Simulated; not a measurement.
# LiF (Griceite, Fm-3m) under biaxial strain in the (001) plane, part 2 of 3

Wanted: the shifts of the zone-centre modes of LiF (Griceite, Fm-3m) with strain.

DFT LDA, scalar-relativistic, plane waves, PAW; PAW set soft_1.

So far. Step 4 (Tight relaxation): The forces vanish by symmetry and the pressure is -0.004 GPa, within the tolerances set. The cell now holds 7.46 Å³/atom.

### Step 5. Modes at rest

The modes at rest are the reference of the series, and the response to a field gives the dielectric tensor and the Born charges.

Input file input.yaml:

```yaml
crystal:
  lattice:
    - [0.0, 1.9536259226, 1.9536259226]
    - [1.9536259226, 0.0, 1.9536259226]
    - [1.9536259226, 1.9536259226, 0.0]
  atoms:
    - { symbol: Li, position: [0.0, 0.0, 0.0] }
    - { symbol: F, position: [0.5, 0.5, 0.5] }
kpoints:
  mp_grid: { grid: [12, 12, 12] }
hamiltonian:
  xc: lda
  pseudopotentials: { kind: paw, paw: { folder: soft_1 }, xc_functional: pbe }
scf:
  occupations: { method: fixed }
output:
  eigenvalues: true
phonons:
  method: dfpt
  dielectric: true
  rigid_motions: translations
```

Launch:

```
$ dft run input.yaml --threads 4 --pin off --max-ram 10240MiB --backend cpu --events-out ev --progress --plain --runs-dir out
```

Numbers of over 12 decimals in the logs are rounded to 6 here.

Log:

```text
[...]
Crystal: 2 atoms, lattice volume = 14.913 Å³
Basis set: ecut = 420 eV, 283 PW (Γ), exchange–correlation on 40×40×40 points (8 copies of the dense FFT grid, shifted against one another)
Bands: 9, of which v1, the nominal top of the filled ones, is band 5 counted from 1 (4 counted from 0)
Symmetry: 48 space group operations
k-points: 163 of 1728 (irreducible under 8 space group operations, time reversal used)
[...]
SCF iter   1: F=—  HF=-998.681856 eV  |F-HF|=—  |Δ(HF+E_count)|=         —  Δρ=6.36e-2  dr2=3.29e-1  ethr=3.10e-3  ⟨swp⟩=3.9  Hψ=7991  notcnv=0  defer=308
[...]
SCF iter   7: F=-998.702734 eV  HF=-998.702734 eV  |F-HF|=4.75e-11  |Δ(HF+E_count)|=  8.64e-10  Δρ=8.02e-7  dr2=7.51e-11  ethr=1.00e-12  ⟨swp⟩=4.5  Hψ=8067  notcnv=0
SCF 1 converged in 7 iterations: F = -998.702734 eV  dr2 = 7.51e-11
[...]
NSCF: frozen V_eff on 1 k-points
DFPT response loops at Γ: preconditioner auto → none (the input reference at scf.mixing.eps_inf says where Resta's filter doesn't serve); β = 0.50; Broyden in place of MSR1
SCF converged after 7 iterations
Free energy (F): -998.702734 eV
[...]
Internal energy: -998.702734 eV  (E = F + TS)
E sigma→0 (E₀):  -998.702734 eV
Fermi energy:    1.321645 eV
[...]
--- Band table (eV; the first three rows and the last of 163) ---
[...]
--- Phonons (Γ-DFPT): 2 representative perturbations + reference, on 163 of 1728 k-points (Σ response iterations 7) ---
  k mesh reduced under 8 symmetry operations, with k and −k counted as one. Each operation leaves every solved perturbation unchanged. A smaller set is not considered because the run solves the response to a homogeneous field
  ASR residual: 1.034e-4 → 0.000e0 eV/Å²; symmetrization residual: 2.615e-7 eV/Å²
  ASR residual per site (eV/Å²): 1.03e-4 1.26e-5
  Γ frequencies (cm⁻¹): 0.00 0.00 0.00 339.07 339.07 339.07
  ε∞ (high-frequency dielectric tensor):
        2.118122    -0.000000    -0.000000
       -0.000000     2.118122    -0.000000
        0.000000     0.000000     2.118122
  ε⁰ (static dielectric tensor: ions relaxed, cell fixed):
        8.226631     0.000000    -0.000000
        0.000000     8.226631    -0.000000
       -0.000000     0.000000     8.226631
  ε⁰ − ε∞ (ionic part):
        6.108509     0.000000    -0.000000
        0.000000     6.108509     0.000000
       -0.000000     0.000000     6.108509
  softest optical mode at Γ: 339.07 cm⁻¹; the repairs (sum rule, projections) moved no ω² at Γ by more than (2.03 cm⁻¹)²
  Born effective charges Z* (e; rows j = field, columns β = displacement):
    site 0:
         1.04014    0.00000    0.00000
        -0.00000    1.04014    0.00000
         0.00000    0.00000    1.04014
    site 1:
        -1.04014   -0.00000    0.00000
         0.00000   -1.04014   -0.00000
         0.00000   -0.00000   -1.04014
  Z* charge neutrality: 1.930e-6 e pre-enforcement
  k-mesh period / interband length: 33.2 Å / 0.79 Å = 42.03 at k = (0.0000, 0.0000, -0.5000), direct gap 11.140 eV — 14 or more, which is no proof of convergence
  optical modes at Γ without the LO–TO term, one row a degenerate level:
      ω (cm⁻¹)  modes    IR ((D/Å)²/amu)
        339.07      3            14.7310
  optical modes at Γ + LO–TO along q̂ = [1.0000, 0.0000, 0.0000]:
      ω (cm⁻¹)  modes    IR ((D/Å)²/amu)
        339.07      2             9.8207
        668.23      1             4.9103
  optical modes at Γ + LO–TO along q̂ = [0.0000, 1.0000, 0.0000]:
      ω (cm⁻¹)  modes    IR ((D/Å)²/amu)
        339.07      2             9.8207
        668.23      1             4.9103
  optical modes at Γ + LO–TO along q̂ = [0.0000, 0.0000, 1.0000]:
      ω (cm⁻¹)  modes    IR ((D/Å)²/amu)
        339.07      2             9.8207
        668.23      1             4.9103
```

Elapsed: 6.2 s, on 4 threads of Arm Neoverse N1, shared host; peak memory 0.33 GiB.

This step gave:

```yaml
sum_rule_residual_before_enforcement: 1.03e-4 eV/Å²
miss_of_the_charge_sum_rule: 1.93e-6 e
point_group: m-3m
highest_optical_mode_at_the_zone_centre_no_lo_to_term: 339.1 cm⁻¹
lowest_optical_zone_centre_mode: 339.1 cm⁻¹
mean_high_frequency_dielectric_constant: 2.118
largest_born_charge_third_of_the_trace: 1.040 e
mean_static_dielectric_constant: 8.227
top_of_the_zone_centre_spectrum_with_the_field: 668.2 cm⁻¹
```

Without the LO-TO term. Patterns of degenerate modes are one choice out of their space. The modes at Γ (shares of kinetic energy by element, %):

| mode | frequency (cm⁻¹) | symmetry | Li % | F % |
| --- | --- | --- | --- | --- |
| 1 | 0.0 | acoustic | 27 | 73 |
| 2 | 0.0 | acoustic | 27 | 73 |
| 3 | 0.0 | acoustic | 27 | 73 |
| 4 | 339.1 | T1u | 73 | 27 |
| 5 | 339.1 | T1u | 73 | 27 |
| 6 | 339.1 | T1u | 73 | 27 |

Displacements in mode 4 (339.1 cm⁻¹), the largest set to 1:
```
Li1  0.00  0.00  1.00
F2   0.00  0.00 -0.37
```

Optical modes at the zone centre, without and with the macroscopic field of the longitudinal modes; each column is sorted by frequency, so a row need not hold one and the same mode. Modes with and without the field, by row:

| rank among optical modes | no field (cm⁻¹) | q along (1, 0, 0) (cm⁻¹) |
| --- | --- | --- |
| 1 | 339.1 | 339.1 |
| 2 | 339.1 | 339.1 |
| 3 | 339.1 | 668.2 |

Born charge (rows field, columns displacement) (e), principal values of the symmetric part by kind of site:

| atom | atoms with these values | low | middle | high | mean |
| --- | --- | --- | --- | --- | --- |
| Li1 | 1 | 1.04 | 1.04 | 1.04 | 1.04 |
| F2 | 1 | -1.04 | -1.04 | -1.04 | -1.04 |

In full for Li1:

```
1.04 0.00 0.00
0.00 1.04 0.00
0.00 0.00 1.04
```

High-frequency dielectric tensor:

```
2.12 0.00 0.00
0.00 2.12 0.00
0.00 0.00 2.12
```

Static dielectric tensor (ions relaxed, fixed cell):

```
8.23 0.00 0.00
0.00 8.23 0.00
0.00 0.00 8.23
```

Transverse modes. Lines of the infrared spectrum (strongest = 100):

| position (cm⁻¹) | label | relative intensity |
| --- | --- | --- |
| 339 | T1u | 100 |

Before it was imposed, the acoustic sum rule was missed by 1.0e-4 eV/Å² and the charge sum rule by 1.9e-6 e. Small misses are needed for a sound result but don't prove that mesh and cutoff are converged. The lowest optical mode is real, 339 cm⁻¹.

### Step 6. Relaxation of a member: biaxial strain of +4 % in the (001) plane

The cell takes a biaxial strain of +4 % in the (001) plane. The strained lengths are held, while the rest of the cell and the atoms relax.

input.yaml, the sections that differ from step 5:

```yaml
crystal:
  lattice:
    - [0.0, 2.0317709594, 1.918860509]
    - [2.0317709594, 0.0, 1.918860509]
    - [2.0317709594, 2.0317709594, 0.0]
  atoms:
    - { symbol: Li, position: [0.0, 0.0, 0.0] }
    - { symbol: F, position: [0.5, 0.5, 0.5] }
  conventional_axes: [[-1, 1, 1], [1, -1, 1], [1, 1, -1]]
output:
  forces: true
  stress: true
  eigenvalues: true
relax:
  adjacent_minimum: "off"
  f_tol: 0.001
  max_steps: 60
  cell: { stress_tol: 0.01, fix: [a, b, gamma] }
# kpoints, hamiltonian, scf: as in step 5
# phonons: removed
```

Log:

```text
[...]
Crystal: 2 atoms, lattice volume = 15.842 Å³
Basis set: ecut = 420 eV, 323 PW (Γ)
Bands: 9, of which v1, the nominal top of the filled ones, is band 5 counted from 1 (4 counted from 0)
Symmetry: 16 space group operations
[...]
k-points: 163 of 1728
[...]
P = ⅓ Tr σ = -3.6456 GPa (-36.456 kbar)
--- Band table (eV; the first three rows and the last of 163) ---
[...]
--- Relaxed structure (5 steps of the walk, 5 accepted, 2 SCFs on fresh bases) ---
[...]
cell:  # Å, volume = 15.7563 Å³
    - [0.0, 2.0317709594, 1.908427]
    - [2.0317709594, 0, 1.908427]
    - [2.0317709594, 2.0317709594, 0]
  atoms:
    - { symbol: Li, position: [0, 0, 0] }
    - { symbol: F, position: [0.500000, 0.500000, 0.500000] }
[key lines of the parts left out:]
SCF converged after 5 iterations
Free energy (F): -998.680295 eV
Fermi energy:    0.890273 eV
```

Elapsed: 5.4 s, on 4 threads; peak memory 0.29 GiB; 19 s of CPU time.

The steps of the relaxation:

| step | energy less that of the first step (eV) | largest force component (eV/Å) | pressure (GPa) | volume (Å³) |
| --- | --- | --- | --- | --- |
| 1 | 0.0000 | 0.0000 | -4.13 | 15.84 |
| 2 | -0.0002 | 0.0000 | -4.03 | 15.83 |
| 3 | -0.0006 | 0.0000 | -3.63 | 15.76 |
| 4 | -0.0006 | 0.0000 | -3.64 | 15.76 |
| 5* | -0.0003 | 0.0000 | -3.68 | 15.76 |
| 6 | -0.0003 | 0.0000 | -3.64 | 15.76 |
| 7* | -0.0003 | 0.0000 | -3.65 | 15.76 |

Relaxation steps marked * repeat the geometry before them on a plane-wave basis chosen anew for their cell, so energy and pressure can jump there.

The run keeps the 16 symmetry operations that it works with, so distortions that break them were not tested.

| conventional cell, symmetrised | before | after | change |
| --- | --- | --- | --- |
| a (Å) | 2.873 | 2.873 | -0.0 % |
| b (Å) | 2.873 | 2.873 | -0.0 % |
| c (Å) | 3.838 | 3.817 | -0.5 % |
| volume (Å³/atom) | 7.92 | 7.88 | -0.5 % |

Final coordinates:

```xyz
2
Lattice="0.0000 2.0318 1.9084 2.0318 0.0000 1.9084 2.0318 2.0318 0.0000" Properties=species:S:1:pos:R:3 pbc="T T T"
Li    0.0000    0.0000    0.0000
F     2.0318    2.0318    1.9084
```

Numbers from this step:

```
pressure          : -3.646 GPa
gap on the k-mesh : 9.099 eV
volume per atom   : 7.878 Å³
```

The forces vanish by symmetry.

The cell shrank by 0.5 % in volume.

### Step 7. Modes of this member: biaxial strain of +4 % in the (001) plane

The zone-centre modes follow for biaxial strain of +4 % in the (001) plane, with the response to a field.

input.yaml, the sections that differ from step 6:

```yaml
crystal:
  lattice:
    - [0.0, 2.0317709594, 1.9084269028]
    - [2.0317709594, 0.0, 1.9084269028]
    - [2.0317709594, 2.0317709594, 0.0]
  atoms:
    - { symbol: Li, position: [0.0, 0.0, 0.0] }
    - { symbol: F, position: [0.5, 0.5, 0.5] }
output:
  eigenvalues: true
phonons:
  method: dfpt
  dielectric: true
  rigid_motions: translations
# kpoints, hamiltonian, scf: as in step 6
# relax: removed
```

Log:

```text
[...]
Crystal: 2 atoms, lattice volume = 15.756 Å³
Basis set: ecut = 420 eV, 315 PW (Γ), exchange–correlation on 40×40×40 points (8 copies of the dense FFT grid, shifted against one another)
Bands: 9, of which v1, the nominal top of the filled ones, is band 5 counted from 1 (4 counted from 0)
Symmetry: 16 space group operations
k-points: 476 of 1728 (irreducible under 2 space group operations, time reversal used)
[...]
SCF iter   1: F=—  HF=-998.664795 eV  |F-HF|=—  |Δ(HF+E_count)|=         —  Δρ=6.34e-2  dr2=3.55e-1  ethr=3.10e-3  ⟨swp⟩=3.9  Hψ=23122  notcnv=0  defer=910
[...]
SCF iter   7: F=-998.680296 eV  HF=-998.680296 eV  |F-HF|=2.33e-11  |Δ(HF+E_count)|=  3.37e-10  Δρ=7.55e-7  dr2=6.96e-11  ethr=1.00e-12  ⟨swp⟩=4.8  Hψ=23449  notcnv=0
SCF 1 converged in 7 iterations: F = -998.680296 eV  dr2 = 6.96e-11
[...]
SCF converged after 7 iterations
Free energy (F): -998.680296 eV
[...]
Internal energy: -998.680296 eV  (E = F + TS)
E sigma→0 (E₀):  -998.680296 eV
Fermi energy:    0.890262 eV
[...]
--- Band table (eV; the first three rows and the last of 476) ---
[...]
ASR residual: 8.036e-5 → 0.000e0 eV/Å²; symmetrization residual: 2.395e-7 eV/Å²
  ASR residual per site (eV/Å²): 7.15e-5 8.04e-5
  Γ frequencies (cm⁻¹): 0.00 0.00 0.00 215.89 215.89 424.98
  ε∞ (high-frequency dielectric tensor):
        2.112245    -0.000000    -0.000000
       -0.000000     2.112245     0.000000
       -0.000000    -0.000000     2.076269
  ε⁰ (static dielectric tensor: ions relaxed, cell fixed):
       16.522807    -0.000000     0.000000
       -0.000000    16.522807    -0.000000
        0.000000    -0.000000     5.793595
  ε⁰ − ε∞ (ionic part):
       14.410563    -0.000000     0.000000
       -0.000000    14.410563    -0.000000
        0.000000    -0.000000     3.717327
[...]
Born effective charges Z* (e; rows j = field, columns β = displacement):
    site 0:
         1.04557    0.00000   -0.00000
        -0.00000    1.04557   -0.00000
         0.00000    0.00000    1.04535
    site 1:
        -1.04557    0.00000    0.00000
         0.00000   -1.04557    0.00000
        -0.00000    0.00000   -1.04535
  Z* charge neutrality: 3.553e-6 e pre-enforcement
[...]
optical modes at Γ without the LO–TO term, one row a degenerate level:
      ω (cm⁻¹)  modes    IR ((D/Å)²/amu)
        215.89      2             9.9235
        424.98      1             4.9597
  optical modes at Γ + LO–TO along q̂ = [1.0000, 0.0000, 0.0000]:
      ω (cm⁻¹)  modes    IR ((D/Å)²/amu)
        215.89      1             4.9618
        424.98      1             4.9597
        603.81      1             4.9618
  optical modes at Γ + LO–TO along q̂ = [0.0000, 1.0000, 0.0000]:
      ω (cm⁻¹)  modes    IR ((D/Å)²/amu)
        215.89      1             4.9618
        424.98      1             4.9597
        603.81      1             4.9618
  optical modes at Γ + LO–TO along q̂ = [0.0000, 0.0000, 1.0000]:
      ω (cm⁻¹)  modes    IR ((D/Å)²/amu)
        215.89      2             9.9235
        709.90      1             4.9597
```

It took 17 s on 4 threads; peak memory 0.47 GiB; 61 s of CPU time.

Numbers from this step:

```
sum-rule residual before enforcement                    : 8.04e-5 eV/Å²
miss of the charge sum rule                             : 3.55e-6 e
point group                                             : 4/mmm
highest optical mode at the zone centre (no LO-TO term) : 425.0 cm⁻¹
lowest optical zone-centre mode                         : 215.9 cm⁻¹
mean high-frequency dielectric constant                 : 2.100
largest Born charge (third of the trace)                : 1.046 e
mean static dielectric constant                         : 12.95
top of the zone-centre spectrum with the field          : 709.9 cm⁻¹
```

Without the LO-TO term. Patterns of degenerate modes are one choice out of their space. Modes at Γ, with each element's share of the kinetic energy:

| mode | frequency (cm⁻¹) | symmetry | Li % | F % |
| --- | --- | --- | --- | --- |
| 1 | 0.0 | acoustic | 27 | 73 |
| 2 | 0.0 | acoustic | 27 | 73 |
| 3 | 0.0 | acoustic | 27 | 73 |
| 4 | 215.9 | Eu | 73 | 27 |
| 5 | 215.9 | Eu | 73 | 27 |
| 6 | 425.0 | A2u | 73 | 27 |

Displacements in mode 5 (215.9 cm⁻¹), the largest set to 1:
```
Li1  1.00  0.00  0.00
F2  -0.37  0.00  0.00
```

Displacements in mode 6 (425.0 cm⁻¹), the largest set to 1:
```
Li1  0.00  0.00  1.00
F2   0.00  0.00 -0.37
```

Transverse modes. Infrared lines, with heights relative to the strongest:

| position (cm⁻¹) | label | relative intensity |
| --- | --- | --- |
| 216 | Eu | 100 |
| 425 | A2u | 50 |

Without the LO-TO term the lowest optical mode is real, 216 cm⁻¹, and the highest lies at 425.0 cm⁻¹.

For the highest optical mode at the zone centre (no LO-TO term), step 5 gave 339 cm⁻¹; this run, with strain 4 %, gives 425 cm⁻¹ (+25 %).

### Step 8. Relaxation of a member: biaxial strain of -4 % in the (001) plane

The cell takes a biaxial strain of -4 % in the (001) plane. The strained lengths are held, while the rest of the cell and the atoms relax.

input.yaml, the sections that differ from step 7:

```yaml
crystal:
  lattice:
    - [0.0, 1.8754808857, 1.9946704261]
    - [1.8754808857, 0.0, 1.9946704261]
    - [1.8754808857, 1.8754808857, 0.0]
  atoms:
    - { symbol: Li, position: [0.0, 0.0, 0.0] }
    - { symbol: F, position: [0.5, 0.5, 0.5] }
  conventional_axes: [[-1, 1, 1], [1, -1, 1], [1, 1, -1]]
output:
  forces: true
  stress: true
  eigenvalues: true
relax:
  adjacent_minimum: "off"
  f_tol: 0.001
  max_steps: 60
  cell: { stress_tol: 0.01, fix: [a, b, gamma] }
# kpoints, hamiltonian, scf: as in step 7
# phonons: removed
```

Log:

```text
[...]
Crystal: 2 atoms, lattice volume = 14.032 Å³
Basis set: ecut = 420 eV, 267 PW (Γ)
Bands: 9, of which v1, the nominal top of the filled ones, is band 5 counted from 1 (4 counted from 0)
Symmetry: 16 space group operations
[...]
k-points: 163 of 1728
[...]
P = ⅓ Tr σ = 6.1282 GPa (61.282 kbar)
--- Band table (eV; the first three rows and the last of 163) ---
[...]
--- Relaxed structure (6 steps of the walk, 6 accepted, 3 SCFs on fresh bases) ---
[...]
cell:  # Å, volume = 14.1405 Å³
    - [0.0, 1.8754808857, 2.010055]
    - [1.8754808857, 0, 2.010055]
    - [1.8754808857, 1.8754808857, 0]
  atoms:
    - { symbol: Li, position: [0, 0, 0] }
    - { symbol: F, position: [0.5, 0.5, 0.5] }
[key lines of the parts left out:]
SCF converged after 6 iterations
Free energy (F): -998.671605 eV
Fermi energy:    1.895861 eV
```

Run time: 6.7 s. Hardware: 4 threads; peak memory 0.28 GiB.

Relaxation path:

| step | energy less that of the first step (eV) | largest force component (eV/Å) | pressure (GPa) | volume (Å³) |
| --- | --- | --- | --- | --- |
| 1 | 0.0000 | 0.0000 | 6.80 | 14.03 |
| 2 | 0.0000 | 0.0000 | 6.67 | 14.05 |
| 3 | 0.0001 | 0.0000 | 6.16 | 14.13 |
| 4 | 0.0001 | 0.0000 | 6.14 | 14.13 |
| 5* | -0.0004 | 0.0000 | 6.20 | 14.13 |
| 6 | -0.0004 | 0.0000 | 6.13 | 14.14 |
| 7* | -0.0004 | 0.0000 | 6.14 | 14.14 |
| 8 | -0.0004 | 0.0000 | 6.13 | 14.14 |
| 9* | -0.0004 | 0.0000 | 6.13 | 14.14 |

Relaxation steps marked * repeat the geometry before them on a plane-wave basis chosen anew for their cell, so energy and pressure can jump there.

Forces are held to the 16 operations that the run works with; a distortion that breaks them can't arise in this run.

| conventional cell, symmetrised | before | after | change |
| --- | --- | --- | --- |
| a (Å) | 2.652 | 2.652 | +0.0 % |
| b (Å) | 2.652 | 2.652 | +0.0 % |
| c (Å) | 3.989 | 4.020 | +0.8 % |
| volume (Å³/atom) | 7.02 | 7.07 | +0.8 % |

Final coordinates:

```
Li F
1.0
     0.00000    1.87548    2.01006
     1.87548    0.00000    2.01006
     1.87548    1.87548    0.00000
Li F
1 1
Direct
  0.00000 0.00000 0.00000
  0.50000 0.50000 0.50000
```

Numbers from this step:

- pressure: 6.128 GPa
- gap on the k-mesh: 10.13 eV
- volume per atom: 7.070 Å³

The forces vanish by symmetry.

[end of part 2 of 3]

[Logs are printed without paths, hosts, clocks, repeated set-up lines and the standing remarks that a program may print on its own settings, such as how far it seeks lower states.]

[Hosts, paths, dates, database ids (printed as entryN), source tags and the programs' standing remarks are cut or masked in the printed files.]
